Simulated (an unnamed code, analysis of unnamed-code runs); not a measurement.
# K4ZnP2 (R-3m), nudged elastic band: V_K hop (3.9 Å) (q = 0), part 4 of 4

Aim: the barrier of one jump in K4ZnP2 (R-3m) at charge 0: V_K hop (3.9 Å). The model is a cell of 28 host atoms with 1 K taken out; K is the atom that moves.

unnamed code; plane-wave PAW DFT, PBEsol; nudged elastic band between two relaxed defect structures.

So far, barrier forward (eV): step 4 (nudged elastic band, charge 0) 0.331.

## Step 5: Single point at the top of the path, PBEsol

A single point at the top of the band gives the levels near the gap and the populations there.

This step: plane-wave PAW DFT, PBEsol; single point of a defect supercell on a structure of the PBEsol path.

Input file q0_M1.top.probe/input.yaml:

```yaml
crystal:
  lattice:
    - [-5.5764425, 9.65868174, -2.0e-08]
    - [-11.152885, 0.0, 0.0]
    - [-2.78822125, 1.60978031, 8.63752999]
  atoms:
    - { symbol: K, position: [0.44758043, 0.55167982, 0.49609663] }
    - { symbol: K, position: [0.10197715, 0.09668934, 0.36777823] }
[... 3 atom lines left out ...]
    - { symbol: P, position: [0.44230277, 0.43871525, 0.24291775] }
[... 1 atom line left out ...]
    - { symbol: K, position: [0.40663221, 0.89064255, 0.62497236] }
    - { symbol: K, position: [0.10885874, 0.59259164, 0.36710298] }
    - { symbol: K, position: [0.31067007, 0.80698304, 0.13028046] }
    - { symbol: K, position: [0.19242401, 0.68866778, 0.86180317] }
[... 3 atom lines left out ...]
    - { symbol: K, position: [0.89195835, 0.40470721, 0.61381847] }
    - { symbol: K, position: [0.59453819, 0.1075113, 0.37821658] }
    - { symbol: K, position: [0.79664243, 0.31322644, 0.16196044] }
    - { symbol: K, position: [0.68608593, 0.20279209, 0.83007717] }
[... 6 atom lines left out ...]
    - { symbol: Zn, position: [0.50255018, 0.49704004, -0.00400973] }
[... 1 atom line left out ...]
    - { symbol: P, position: [0.5607356, 0.55714197, 0.74900195] }
basis:
  ecutwfc: 420
  xc_grid: 2
hamiltonian:
  xc: pbesol
kpoints:
  mp_grid: { grid: [1, 1, 1], shift: [0.25, 0.25, 0.25] }
magnetization:
  spin_polarized: true
  initial_magnetization: 1
  spin_locking: { lock_magnetization: hard }
scf:
  occupations: { method: fixed }
  max_iter: 100
output:
  forces: true
  eigenvalues: true
  eigenstates: { localisation: true }
  populations: true
  write_density: true
  write_potential: true
  volumetric_format: npy
  elf: true
checkpoint:
  write: "../q0_M1.top.probe.run"
  compress: false
  write_wavefunctions: false
  write_every: 100000
```

Launch:

```
$ dft run input.yaml --threads 4 --pin off --max-ram 7536MiB --backend cpu --events-out ev --progress --plain --runs-dir out
```

Numbers of over 12 decimals in the logs are rounded to 6 here.

The program printed:

```text
[...]
Crystal: 27 atoms, lattice volume = 930.453 Å³
Basis set: ecut = 420 eV, 18241 PW (Γ), exchange–correlation on 150×150×128 points (8 copies of the dense FFT grid, shifted against one another)
Bands: 139, of which v1, the nominal top of the filled ones, is band 112 counted from 1 (111 counted from 0)
Symmetry: 1 space group operations
[...]
k-points: 1
[...]
Starting moments: Σ|m| = 1 μB on 27 of 27 sites
[...]
SCF iter   1: F=—  HF=-41796.710090 eV  |F-HF|=—  |Δ(HF+E_count)|=         —  Δρ=1.77e-2 (↑1.77e-2 ↓1.73e-2)  dr2=1.70e1  dr2_m=4.15e-2  M=1.000 μB ∫|m|=1.034 μB  β_m=0.30  ethr=3.10e-3  ⟨swp⟩=5.0  Hψ=1050  notcnv=0  defer=48
[...]
[... 3 atoms left out ...]
  atom  15  K     -0.00245862    -0.00010366     0.00210501
  atom  16  K      0.00200853    -0.00028280    -0.00175152
  atom  17  K      0.00200402     0.00007201    -0.00248085
  atom  18  K     -0.00056123     0.00222719     0.00302696
  [... 8 atoms left out ...]
  atom  27  P      0.00184238    -0.00187594     0.00066485
  max |Σ_I F_I| component: 4.10e-6 eV/Å
--- Band table (eV) ---
[...]
--- Löwdin populations: 27 sites ---
  site symbol       q [e]    m [muB]
     0      K      8.3364    -0.0037
     1      K      8.3588    -0.0025
  [... 3 atoms left out ...]
     5      P      6.4677     0.0938
  [... 1 atom left out ...]
     7      K      8.3539    -0.0019
  [... 1 atom left out ...]
     9      K      8.4133    -0.0035
    10      K      8.4132    -0.0035
  [... 3 atoms left out ...]
    14      K      8.3470    -0.0022
    15      K      8.3470    -0.0022
    16      K      8.4051    -0.0035
    17      K      8.4051    -0.0035
  [... 8 atoms left out ...]
    26      P      6.4674     0.0939
  spilling = 0.009756 (of n_electrons = 223.000000)
[key lines of the parts left out:]
SCF converged after 21 iterations
Magnetization: 1.0000 μB (112.0000 up, 111.0000 down)
Free energy (F): -41792.725950 eV
Fermi energy:    3.329036 (↑ 3.272795, ↓ 3.329036) eV
```

It took 28 s on 4 threads of Arm Neoverse V2, shared host; peak memory 1.6 GiB; 1.7 min of CPU time.

Numbers from this step:

| Quantity | Value |
| --- | --- |
| free energy | -41792.7259 eV |
| total moment | 1 μB |
| integral of the absolute spin density | 1.183 μB |
| spin contamination | 0.003104 |

States next to the filling edge at the first k-point, on the run's own zero (eigenstates.tsv). The participation number counts the atoms that a state is spread over, of 27; bands count from 0.

```csv
spin,band,energy (eV),occupation,participation,largest share on,share
down,105,2.828,1.00,13.9,P27,0.12
down,106,2.880,1.00,12.0,P20,0.14
down,107,3.183,1.00,9.8,P26,0.20
down,108,3.195,1.00,9.9,P13,0.15
down,109,3.262,1.00,10.1,P7,0.17
down,110,3.329,1.00,8.7,P27,0.21
down,111,3.348,0.00,10.9,P13,0.14
down,112,4.794,0.00,25.2,K1,0.08
down,113,5.352,0.00,21.8,Zn5,0.08
down,114,5.379,0.00,19.8,K4,0.08
down,115,5.571,0.00,25.7,Zn12,0.05
up,106,2.777,1.00,12.6,P20,0.14
up,107,3.093,1.00,7.7,P13,0.18
up,108,3.136,1.00,9.5,P13,0.16
up,109,3.150,1.00,9.2,P26,0.21
up,110,3.208,1.00,7.9,P7,0.21
up,111,3.273,1.00,6.7,P27,0.25
up,112,4.782,0.00,25.2,K1,0.08
up,113,5.344,0.00,21.9,Zn5,0.08
up,114,5.355,0.00,19.7,K4,0.08
up,115,5.565,0.00,25.7,Zn12,0.05
up,116,5.913,0.00,22.3,K17,0.07
```

Under PBEsol at one point at (¼, ¼, ¼), the highest filled state is spin down, spread over 9 of 27 atoms, and the lowest empty one, 0.02 eV above it, is spin down, spread over 11 of 27 atoms.

Löwdin populations of the atoms near the centre, and their excess over far atoms of the same element, which can also hold differences between inequivalent host sites (the log counts sites from 0):

```csv
atom,distance from the centre (Å),electrons,excess
K1,0.58,8.336,-0.050
P27,2.90,6.467,0.043
P6,2.97,6.468,0.043
K18,3.92,8.405,0.019
K17,3.97,8.405,0.019
K11,4.18,8.413,0.027
K10,4.23,8.413,0.027
K15,4.34,8.347,-0.039
```

The largest moments in the atoms' spheres: P13 0.06, P14 0.06, P21 0.06, P20 0.06, P27 0.03, P6 0.03 μB.

Spin density in the ac plane at fractional y = 0.500, through the centre, with atoms of Zn within 0.45 Å of it.

Ten even steps from '_' (-0.001 e/Å³) to '@' (0.051 e/Å³), each cell a mean:
```
**::__________________________::::__________________________..
______________________________________________________________
______________________________________________________________
____....____________________________....______________________
__..--==::..______________________..::::::..__________________
__::**%%**::..____________________..--==--..__________________
__::**@@%%==..____________________..::----..__________________
__..--****--..______________________..::::..__________________
____..::--::..________________________________________________
________....__________________________________________________
______________________________________________________________
______________________________________________________________
______________________________________________________________
______________________________________________________________
____________________________________________________....______
____________________......________________________....::::..__
__________________..::::::..______________________..--++++--..
__________________..::====::..____________________..--##@@**::
__________________..::----::..____________________..::++%%**::
____________________....::..________________________..::==--..
________________________________________________________....__
______________________________________________________________
______________________________________________________________
++..__________________________--..__________________________::
```
Columns run along a (11.2 Å), rows up along c (9.2 Å). Atoms in or near the plane, at fractional coordinates: Zn at (0.01, 0.99), Zn at (0.50, 0.00).

Valence density in the ac plane at fractional y = 0.500, through the centre, with atoms of Zn within 0.45 Å of it. It is the smooth field of the valence electrons, not physical close to the nuclei.

Values in e/Å³, 13 rows by 16 columns, each cell a mean:
```
12  1  0  0  0  0  0  3  9  1  0  0  0  0  0  3
 1  0  0  0  0  0  0  0  1  0  0  0  0  0  0  0
 1  1  0  0  0  0  0  0  1  1  0  0  0  0  0  0
 1  1  0  0  0  0  0  0  0  1  1  0  0  0  0  0
 0  0  0  0  0  0  0  0  0  0  0  0  0  0  0  0
 0  0  0  0  0  0  1  1  1  0  0  0  0  0  0  0
 0  0  0  0  0  0  1  2  1  0  0  0  0  0  0  0
 0  0  1  0  0  0  0  1  0  0  0  0  0  0  0  0
 0  0  0  0  0  0  0  0  0  0  0  0  0  0  0  0
 0  0  0  0  0  0  1  1  0  0  0  0  0  0  1  1
 0  0  0  0  0  0  1  1  0  0  0  0  0  0  0  1
 0  0  0  0  0  0  0  1  0  0  0  0  0  0  0  1
10  0  0  0  0  0  0  7 11  0  0  0  0  0  0  5
```
Columns run along a (11.2 Å), rows up along c (9.2 Å). Atoms in or near the plane, at fractional coordinates: Zn at (0.01, 0.99), Zn at (0.50, 0.00).

ELF in the ac plane at fractional y = 0.500, through the centre, with atoms of Zn within 0.45 Å of it. It is the smooth field of the valence electrons, not physical close to the nuclei.

Ten even steps from '_' (0.00) to '@' (0.88), each cell a mean:
```
____..::--::________..::::::..______::----..________..::::::__
____::::--::..________..--::::....::::--==::__________::--::..
========++==::________..--========++******==::________::======
%%%%%%####**--..______..--++**##%%%%%%%%##**==..______::++**##
%%%%%%%%%%##**--______..--**##%%%%####%%%%%%**::______::++##%%
@@##++##@@%%##++::______--**%%@@@@##++##@@@@**::______..==%%@@
@@@@##%%@@@@%%##--______..::**%%@@@@%%@@@@@@**..________..**@@
@@@@@@@@@@@@%%##==__________..==%%@@@@@@@@%%==....--==::__::##
%%@@@@@@@@@@%%**--______::--::..::**@@@@@@##::__--##%%**::__--
==**########**==..____::**%%%%++::..==####++..__--##@@%%++..__
__..::::::::::..______==%%@@@@@@##::__::==--____..**%%%%++..__
______________________::##@@@@@@@@**..__....______::====--____
____::==++--..__________==%%@@@@@@##::________________________
____--##%%%%==____::--....--##%%%%**::__________......::::::..
::__::##@@@@**..__--##**==::..::--::________..::==++**######**
##::..==##%%++....++@@@@@@##++::..__________..==**%%@@@@@@@@@@
@@**....--==--__..**@@@@@@@@@@%%++--..______..==##%%@@@@@@@@@@
@@@@++..________::##@@@@%%%%@@@@%%**==..______--**%%@@@@%%##@@
@@@@##==..______--##@@@@##**%%@@%%##++..______..++##%%@@##++##
%%%%##**::____..--##%%%%%%%%%%%%%%**++::________::**##%%%%%%%%
%%##**++--______::++**##%%%%####**++==::________..==**####%%%%
========--______..--++++++==----------::__________::==++======
..::::----..______..------::..__..::::::..________..----::::..
____::::--..________::--::::______..::--::__________::--::..__
```
Columns run along a (11.2 Å), rows up along c (9.2 Å). Atoms in or near the plane, at fractional coordinates: Zn at (0.01, 0.99), Zn at (0.50, 0.00).

## Step 6: Saddle search from image 2

A minimum-mode search from an image of the band needs no end points, and checks the top by another method.

This step: plane-wave PAW DFT, PBEsol; minimum-mode saddle search in a defect supercell, started from an image of the band.

Input file q0_M1.saddle/input.yaml:

```yaml
crystal:
  lattice:
    - [-5.5764425, 9.65868174, -2.0e-08]
    - [-11.152885, 0.0, 0.0]
    - [-2.78822125, 1.60978031, 8.63752999]
  atoms:
    - { symbol: K, position: [0.42072609, 0.50729104, 0.54589869] }
    - { symbol: K, position: [0.1015322, 0.0977124, 0.36839928] }
    - { symbol: K, position: [0.31066649, 0.29894715, 0.13089452] }
    - { symbol: K, position: [0.21300176, 0.20935867, 0.795651] }
    - { symbol: Zn, position: [-0.00383507, 0.00435297, -0.00153279] }
    - { symbol: P, position: [0.44276709, 0.44306154, 0.24250359] }
    - { symbol: P, position: [0.04743813, 0.04757559, 0.74364989] }
    - { symbol: K, position: [0.40577938, 0.88779223, 0.62248629] }
    - { symbol: K, position: [0.10667195, 0.59368639, 0.36498359] }
    - { symbol: K, position: [0.31544093, 0.80069254, 0.14616225] }
    - { symbol: K, position: [0.18766283, 0.69360157, 0.87024171] }
    - { symbol: Zn, position: [0.00990947, 0.49712282, -0.01282388] }
    - { symbol: P, position: [0.44425347, 0.96056792, 0.25251799] }
    - { symbol: P, position: [0.05338, 0.55213679, 0.73378307] }
    - { symbol: K, position: [0.89108571, 0.40381329, 0.61308741] }
    - { symbol: K, position: [0.59385324, 0.10803795, 0.37597934] }
    - { symbol: K, position: [0.79278048, 0.31653607, 0.16954096] }
    - { symbol: K, position: [0.68904484, 0.19816331, 0.83844825] }
    - { symbol: Zn, position: [0.50181908, -0.0049373, -0.00012668] }
    - { symbol: P, position: [0.97118037, 0.443614, 0.23973332] }
    - { symbol: P, position: [0.55533106, 0.03215783, 0.74721542] }
    - { symbol: K, position: [0.90244899, 0.89709812, 0.62530188] }
    - { symbol: K, position: [0.78116837, 0.78103714, 0.20839798] }
    - { symbol: K, position: [0.70380735, 0.68902492, 0.85767154] }
    - { symbol: Zn, position: [0.50225512, 0.49812372, -0.00559657] }
    - { symbol: P, position: [0.95151414, 0.94989926, 0.25244901] }
    - { symbol: P, position: [0.55988452, 0.5556551, 0.74650908] }
basis:
  ecutwfc: 420
  xc_grid: 2
hamiltonian:
  xc: pbesol
kpoints:
  mp_grid: { grid: [1, 1, 1], shift: [0.25, 0.25, 0.25] }
magnetization:
  spin_polarized: true
  initial_magnetization: 1
  spin_locking: { lock_magnetization: hard }
scf:
  occupations: { method: fixed }
  max_iter: 100
output:
  forces: true
saddle:
  mode_guess:
    - [-0.7153, 0.1218, -0.5371]
    - [0.0271, -0.0021, -0.0011]
[... 3 atom lines left out ...]
    - [0.0756, -0.0167, -0.022]
[... 1 atom line left out ...]
    - [-0.063, 0.0201, 0.0398]
    - [0.0112, 0.0197, 0.0102]
    - [0.0063, -0.1041, -0.2188]
    - [0.0495, 0.0336, -0.045]
[... 3 atom lines left out ...]
    - [-0.0198, 0.0261, 0.0026]
    - [-0.0095, 0.0086, 0.037]
    - [0.0623, 0.0285, -0.0998]
    - [-0.0149, -0.0668, -0.1138]
[... 6 atom lines left out ...]
    - [0.0084, 0.0115, -0.005]
[... 1 atom line left out ...]
    - [-0.0757, 0.0523, 0.0132]
  f_tol: 0.05
  max_steps: 30
  order_check: false
  dr2_threshold: 1.0e-08
```

The program printed:

```text
[... repeated set-up lines and file paths are left out, and long positions are rounded to six places ...]
Warning: saddle: disabling space-group detection — the unstable mode generally breaks the start geometry's symmetry, and a symmetrised force would hide it, so no spatial operation reduces the k-mesh or symmetrises the density; [...]
Engine: dft, aarch64-unknown-linux-gnu
Pseudopotentials: kind: paw
Pseudopotential: K, paw, valence charge 9, recommended cutoff 420 eV (normal), K.paw
Pseudopotential: Zn, paw, valence charge 12, recommended cutoff 420 eV (normal), Zn.paw
Pseudopotential: P, paw, valence charge 5, recommended cutoff 420 eV (normal), P.paw
Functional definition: PBEsol
  exchange = pbesol_x
  correlation = pbesol_c
saddle search: every force call converges dr2 to 1.0e-8 eV
Crystal: 27 atoms, lattice volume = 930.453 Å³
Basis set: ecut = 420 eV, 18241 PW (Γ), exchange–correlation on 150×150×128 points (8 copies of the dense FFT grid, shifted against one another)
Bands: 139, of which v1, the nominal top of the filled ones, is band 112 counted from 1 (111 counted from 0)
[...]
SCF 3 converged in 9 iterations: F = -41792.818341 eV  dr2 = 4.45e-9
saddle step   1: F+E_penalty+E_count = -41792.81988215 eV  max|allowed force component| = 1.492e-1 eV/Å  curvature = -0.1429 eV/Å²  mode residual = 1.43e-1 eV/Å²  Δτ_max = 0.0000 Å  (1 rotations, 3 force calls, 37 SCF iters)
[... from here on, the SCF cycles and remarks between the steps are left out, and one step in 5 is shown ...]
saddle step   2: F+E_penalty+E_count = -41792.81946614 eV  max|allowed force component| = 1.488e-1 eV/Å  curvature = -0.1445 eV/Å²  mode residual = 9.27e-2 eV/Å²  Δτ_max = 0.0016 Å  (1 rotations, 3 force calls, 24 SCF iters)
saddle step   5: F+E_penalty+E_count = -41792.76432264 eV  max|allowed force component| = 1.692e-1 eV/Å  curvature = -0.2169 eV/Å²  mode residual = 1.72e-1 eV/Å²  Δτ_max = 0.0285 Å  (1 rotations, 3 force calls, 30 SCF iters)
saddle step   9: F+E_penalty+E_count = -41792.70591025 eV  max|allowed force component| = 5.038e-1 eV/Å  curvature = -0.3245 eV/Å²  mode residual = 2.49e-1 eV/Å²  Δτ_max = 0.0041 Å  (1 rotations, 3 force calls, 29 SCF iters)
[...]
SCF 28 converged in 16 iterations: F = -41792.717721 eV  dr2 = 1.97e-9
[...]
SCF 29 converged in 9 iterations: F = -41792.717429 eV  dr2 = 3.90e-9
Error: the curvature of a saddle search: the solve at a displaced point was refused. [...]
```

Elapsed: 4.4 min, on 4 threads; peak memory 1.6 GiB.

The run stopped without converging, so none of its numbers is a property of the system.

The program's message: “Error: the curvature of a saddle search: the solve at a displaced point was refused. [...]”

## Step 7: Results

* barrier forward: 0.33 eV
* barrier backward: 0.33 eV
* end less start: 0.00 eV
* hop length: 3.45 Å
* band iterations, as the log counts them: 11

**Reading.** The top of the band lies 0.33 eV above the start and 0.33 eV above the end, which are alike in energy and neighbours. With an assumed prefactor of 1e13 per second it gives one hop a second along this one path at about 130 K; whether such hops link up through the crystal wasn't checked. At the top K1 stands 3.00 Å from its nearest P, 0.13 Å closer than at the start. Keep in mind: one k-point off the zone centre stands for the whole zone; PBEsol makes the gap too small and tends to spread out bound carriers.

[Logs are printed without paths, hosts, clocks, repeated set-up lines and the standing remarks that a program may print on its own settings, such as how far it seeks lower states.]

[Hosts, paths, dates, database ids (printed as entryN), source tags and the programs' standing remarks are cut or masked in the printed files.]
